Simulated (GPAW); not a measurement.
# ZnSe (Stilleite): G0W0 with GPAW, start to end

How does a plane-wave GW calculation on ZnSe (Stilleite) run from the first input to the gap?

Main program and level: GPAW 26.7.0; LDA and many-body steps on it, plane waves.

**What was measured.**

- Gap 2.695 ± 0.003 eV: excitonic gap from free-exciton PL, not corrected for exciton binding; photoluminescence; 300 K; bulk crystal (Bridgman-grown crystal, polished and etched) (“Alloy Disordering Effects on the Thermal Conductivity and Energy Gap Temperature Dependence of Cd1−xZnxSe Ternary Crystals Grown by the Bridgman Method”, 2023, pmc:10253836).

This is a report of a sequence of runs, with the program logs left out and the cost of each run kept.

**1. The starting structure**

Symmetry: F-43m, No. 216, cubic system. Conventional cell: a = 5.668 Å, b = 5.668 Å, c = 5.668 Å, α = 90.00°, β = 90.00°, γ = 90.00°. Zn has 4 Se at 2.45 Å nearest. Nearest to Se lie 4 Zn at 2.45 Å. Farther neighbours, and contacts between anions beyond the nearest, are not listed.

The cell and positions come from the Crystallography Open Database and are kept as given unless a step says otherwise.

**2. Ground state**

This step: GPAW 26.7.0; DFT, LDA, plane waves, PAW.

The ground-state density comes first.

run.py reads:

```python
import json
import numpy as np
from gpaw.mpi import world
from ase import Atoms
from gpaw import GPAW, PW, FermiDirac

atoms = Atoms(['Zn', 'Se'],
    cell=[[0.0000000000, 2.8338000000, 2.8338000000],
      [2.8338000000, 0.0000000000, 2.8338000000],
      [2.8338000000, 2.8338000000, 0.0000000000]],
    scaled_positions=[[0.0000000000, 0.0000000000, 0.0000000000],
      [0.2500000000, 0.2500000000, 0.2500000000]],
    pbc=(True, True, True))
calc = GPAW(mode=PW(600),
    xc='LDA',
    kpts={'size': (8, 8, 8), 'gamma': True},
    occupations=FermiDirac(0.001),
    nbands=-7,
    convergence={'density': 1e-6, 'bands': -3},
    maxiter=100,
    txt='gs.txt')
atoms.calc = calc
res = {'energy': atoms.get_potential_energy()}
kpts = calc.get_ibz_k_points()
res['kpts'] = kpts
res['eigenvalues'] = [calc.get_eigenvalues(kpt=k) for k in range(len(kpts))]
res['n_electrons'] = calc.get_number_of_electrons()
calc.write('gs.gpw')

if world.rank == 0:
    with open('result.json', 'w') as f:
        json.dump(res, f, default=lambda x: x.tolist())
```

On the command line:

```
$ mpirun -n 8 gpaw python run.py
```

Run time: 19 s. Hardware: 8 MPI ranks of AMD EPYC (Zen 3), shared host; peak memory 1.3 GiB.

Numbers from this step:

- total energy: -7.445 eV
- gap: 1.045 eV
- k of the valence top: 0, 0, 0
- k of the conduction bottom: 0, 0, 0
- least direct gap: 1.045 eV

The gap is direct, at Γ.

**3. Bands along the symmetry lines**

Levels along a band path, at the cheap level, show where the edges lie and whether the meshes to come will hold them.

run.py reads:

```python
import json
import numpy as np
from gpaw.mpi import world
from gpaw import GPAW

path = [[0.000000, 0.000000, 0.000000],
    [-0.062500, -0.062500, 0.000000],
    [-0.125000, -0.125000, 0.000000],
    [-0.187500, -0.187500, 0.000000],
    [-0.250000, -0.250000, 0.000000],
    [-0.312500, -0.312500, 0.000000],
    [-0.375000, -0.375000, 0.000000],
    [-0.437500, -0.437500, 0.000000],
    [-0.500000, -0.500000, 0.000000],
    [-0.484375, -0.484375, 0.031250],
    [-0.468750, -0.468750, 0.062500],
    [-0.453125, -0.453125, 0.093750],
    [-0.437500, -0.437500, 0.125000],
    [-0.421875, -0.421875, 0.156250],
    [-0.406250, -0.406250, 0.187500],
    [-0.390625, -0.390625, 0.218750],
    [-0.375000, -0.375000, 0.250000],
    [-0.375000, 0.000000, 0.375000],
    [-0.328125, 0.000000, 0.328125],
    [-0.281250, 0.000000, 0.281250],
    [-0.234375, 0.000000, 0.234375],
    [-0.187500, 0.000000, 0.187500],
    [-0.140625, 0.000000, 0.140625],
    [-0.093750, 0.000000, 0.093750],
    [-0.046875, 0.000000, 0.046875],
    [0.000000, 0.000000, 0.000000],
    [0.000000, 0.000000, 0.062500],
    [0.000000, 0.000000, 0.125000],
    [0.000000, 0.000000, 0.187500],
    [0.000000, 0.000000, 0.250000],
    [0.000000, 0.000000, 0.312500],
    [0.000000, 0.000000, 0.375000],
    [0.000000, 0.000000, 0.437500],
    [0.000000, 0.000000, 0.500000],
    [-0.062500, -0.031250, 0.468750],
    [-0.125000, -0.062500, 0.437500],
    [-0.187500, -0.093750, 0.406250],
    [-0.250000, -0.125000, 0.375000],
    [-0.312500, -0.156250, 0.343750],
    [-0.375000, -0.187500, 0.312500],
    [-0.437500, -0.218750, 0.281250],
    [-0.500000, -0.250000, 0.250000],
    [-0.500000, -0.281250, 0.218750],
    [-0.500000, -0.312500, 0.187500],
    [-0.500000, -0.343750, 0.156250],
    [-0.500000, -0.375000, 0.125000],
    [-0.500000, -0.406250, 0.093750],
    [-0.500000, -0.437500, 0.062500],
    [-0.500000, -0.468750, 0.031250],
    [-0.500000, -0.500000, 0.000000]]
calc = GPAW('gs.gpw').fixed_density(kpts=path,
    symmetry='off',
    nbands=19,
    convergence={'bands': 15},
    txt='bands.txt')
res = {}
kpts = calc.get_ibz_k_points()
res['kpts'] = kpts
res['eigenvalues'] = [calc.get_eigenvalues(kpt=k) for k in range(len(kpts))]
res['n_electrons'] = calc.get_number_of_electrons()

if world.rank == 0:
    with open('result.json', 'w') as f:
        json.dump(res, f, default=lambda x: x.tolist())
```

On the command line:

```
$ mpirun -n 8 gpaw python run.py
```

Elapsed: 23 s, on 8 MPI ranks; peak memory 1.4 GiB.

Numbers from this step:

```
gap                        : 1.045 eV
k of the valence top       : 0, 0, 0
k of the conduction bottom : 0, 0, 0
least direct gap           : 1.045 eV
```

The gap is 1.045 eV, as in the run before at this level.

Electronic bands along the path, in eV, zero at the top of the highest filled band:

| point | band 6 | band 7 | band 8 | band 9 | band 10 | band 11 | band 12 | band 13 |
| --- | --- | --- | --- | --- | --- | --- | --- | --- |
| Γ | -6.27 | 0.00 | 0.00 | 0.00 | 1.04 | 5.72 | 5.72 | 5.72 |
| halfway | -6.24 | -2.95 | -1.26 | -1.26 | 3.80 | 3.85 | 7.93 | 7.93 |
| X | -6.09 | -4.82 | -2.20 | -2.20 | 2.82 | 3.33 | 10.50 | 11.09 |
| halfway | -6.05 | -4.80 | -2.59 | -2.10 | 3.09 | 3.93 | 9.78 | 10.38 |
| U | -6.00 | -4.78 | -3.13 | -1.81 | 3.43 | 5.48 | 8.88 | 9.18 |
| jump to K | -6.00 | -4.78 | -3.13 | -1.81 | 3.43 | 5.48 | 8.88 | 9.18 |
| halfway | -6.25 | -3.40 | -1.77 | -0.50 | 3.64 | 5.81 | 6.53 | 6.60 |
| Γ | -6.27 | 0.00 | 0.00 | 0.00 | 1.04 | 5.72 | 5.72 | 5.72 |
| halfway | -6.27 | -3.11 | -0.48 | -0.48 | 2.57 | 6.35 | 6.35 | 6.41 |
| L | -6.11 | -5.29 | -0.87 | -0.87 | 2.36 | 6.30 | 6.30 | 8.35 |
| halfway | -6.05 | -4.95 | -2.45 | -1.48 | 4.09 | 5.41 | 7.30 | 8.53 |
| W | -5.96 | -4.75 | -2.80 | -2.70 | 5.35 | 5.45 | 6.82 | 7.57 |
| halfway | -6.02 | -4.79 | -2.51 | -2.46 | 3.72 | 4.17 | 9.08 | 9.15 |
| X | -6.09 | -4.82 | -2.20 | -2.20 | 2.82 | 3.33 | 10.50 | 11.09 |

**4. Empty states on the mesh, 6×6×6 mesh, 199 bands**

The sums over transitions need many empty states on a uniform mesh; this step solves for them.

run.py reads:

```python
import json
import numpy as np
from gpaw.mpi import world
from gpaw import GPAW

calc = GPAW('gs.gpw').fixed_density(kpts={'size': (6, 6, 6), 'gamma': True},
    parallel={'domain': 1, 'band': 1},
    txt='nscf.txt')
calc.diagonalize_full_hamiltonian(nbands=199)
calc.write('full.gpw', mode='all')
res = {}
kpts = calc.get_ibz_k_points()
res['kpts'] = kpts
res['eigenvalues'] = [calc.get_eigenvalues(kpt=k) for k in range(len(kpts))]
res['n_electrons'] = calc.get_number_of_electrons()

if world.rank == 0:
    with open('result.json', 'w') as f:
        json.dump(res, f, default=lambda x: x.tolist())
```

On the command line:

```
$ mpirun -n 8 gpaw python run.py
```

Elapsed: 28 s, on 8 MPI ranks; peak memory 2.8 GiB; 3.2 min of CPU time.

This step gave:

* gap: 1.045 eV
* k of the valence top: 0, 0, 0
* k of the conduction bottom: 0, 0, 0
* least direct gap: 1.045 eV
* k points computed: 16
* lowest point of the top converged band, above the valence top: 138.7371 eV

On this mesh the gap is 1.045 eV.

**5. Screening and self-energy, 6×6×6 mesh, 189 bands, screening to 150 eV**

G0W0 replaces the xc potential by the self-energy, built once from these orbitals. Only a window of levels is corrected, while the sums run over the empty bands that the input names.

This step: G0W0 on LDA, plane waves, PAW.

run.py reads:

```python
import json
import numpy as np
from gpaw.mpi import world
from gpaw.response.g0w0 import G0W0

gw = G0W0('full.gpw',
    filename='gw',
    kpts=[0],
    bands=(7, 11),
    ecut=150,
    nbands=189,
    integrate_gamma='WS',
    ppa=True)
gw.calculate()
res = {mode: {k: v for k, v in r.items() if k != 'sigma_eskwn'}
       for mode, r in gw.all_results.items()}

if world.rank == 0:
    with open('result.json', 'w') as f:
        json.dump(res, f, default=lambda x: x.tolist())
```

On the command line:

```
$ mpirun -n 8 gpaw python run.py
```

It took 6 min on 8 MPI ranks; peak memory 2.5 GiB.

This step gave:

| Quantity | Value |
| --- | --- |
| G0W0 gap on the mesh | 2.336 eV |
| least direct G0W0 gap on the computed points | 2.336 eV |
| Z at the valence top | 0.7858 |
| Z at the conduction bottom | 0.8094 |
| starting gap on the mesh | 1.045 eV |
| k of the valence top | 0, 0, 0 |
| k of the conduction bottom | 0, 0, 0 |

The gap on the mesh goes from 1.04 eV to 2.34 eV, a correction of +1.29 eV.

Limits: finite bands, cutoff and mesh; no spin-orbit coupling. v1 is the top filled band, c1 the lowest empty one. Levels before and after the correction, in eV, zero at the valence-band top of each column:

|  | conduction bottom | valence top |
| --- | --- | --- |
| Kohn-Sham | 1.04 | 0.00 |
| G0W0 | 2.34 | 0.00 |

|  | level | energy (eV) |
| --- | --- | --- |
| Kohn-Sham | Γ v2-v1 | 0.000 |
| Kohn-Sham | Γ c1 | 1.045 |
| Kohn-Sham | Γ c2 | 5.718 |
| G0W0 | Γ v2-v1 | 0.000 |
| G0W0 | Γ c1 | 2.336 |
| G0W0 | Γ c2 | 6.803 |

**6. Where the time went**

Times are wall times on 8 MPI ranks of AMD EPYC (Zen 3), shared host, good to a factor of about two.

| step | time | share | memory (GiB) |
| --- | --- | --- | --- |
| ground state | 19 s | 4 % | 1.3 |
| bands along the symmetry lines | 23 s | 5 % | 1.4 |
| empty states on the mesh | 28 s | 7 % | 2.8 |
| screening and self-energy | 6 min | 84 % | 2.5 |

**7. Outcome**

| Quantity | Value |
| --- | --- |
| LDA gap | 1.04 eV, direct |
| G0W0 gap on the mesh | 2.34 eV |
| GW settings | 6×6×6 mesh, 189 bands, screening to 150 eV, Godby-Needs plasmon pole |
| known limits | short of the basis limit; no spin-orbit coupling |

What this shows: G0W0 moves the gap on the mesh from 1.04 eV to 2.34 eV (+1.29 eV), with Z of 0.79 and 0.81 at the edges. The dearest step here is «screening and self-energy». Against experiment, by G0W0@LDA: the direct gap of 2.34 eV lies −0.36 eV from the measured 2.695 ± 0.003 eV (exciton, 300 K, 2023). An exciton line or allowed optical edge lies below the quasiparticle gap by the binding energy; a forbidden edge can push the onset above it. The calculation has static nuclei and no excitons; a measured gap holds zero-point and thermal motion, which mostly lowers it. Against the values above the computed gap that would widen the miss. A likelier cause is the start: a gap of 1.04 eV screens too strongly, and one shot does not repair it. Bands and cutoff are finite, so the gap stands short of the basis limit, usually by up to a few tenths of an eV; the mesh is an error of its own. In this program the long-wavelength screening can come out low in d oxides and layered crystals. The many-body steps are scalar-relativistic: spin-orbit coupling is not in them.

[Long decimals in the printed logs are rounded to 6 places.]

[Logs are printed without paths, hosts, clocks, repeated set-up lines and the standing remarks that a program may print on its own settings, such as how far it seeks lower states.]

[Paths, hosts, dates, memory and timing lines, banners, echoed tables and standing remarks are left out of the program output; an unnamed-code launch command may be rebuilt from the run's recorded settings. Measured values are a selection of at most five: reports struck by readers or far from the other reports are left out. None is set beside runs whose start may be inverted or whose files or cutoffs have a known fault.]

[Runs of the session that timed out or met a known fault of the program may be left out.]

[Hosts, paths, dates, database ids (printed as entryN), source tags and the programs' standing remarks are cut or masked in the printed files.]

[Where the starting crystal was built by hand or by swapping elements, it need not be the compound's stable phase.]
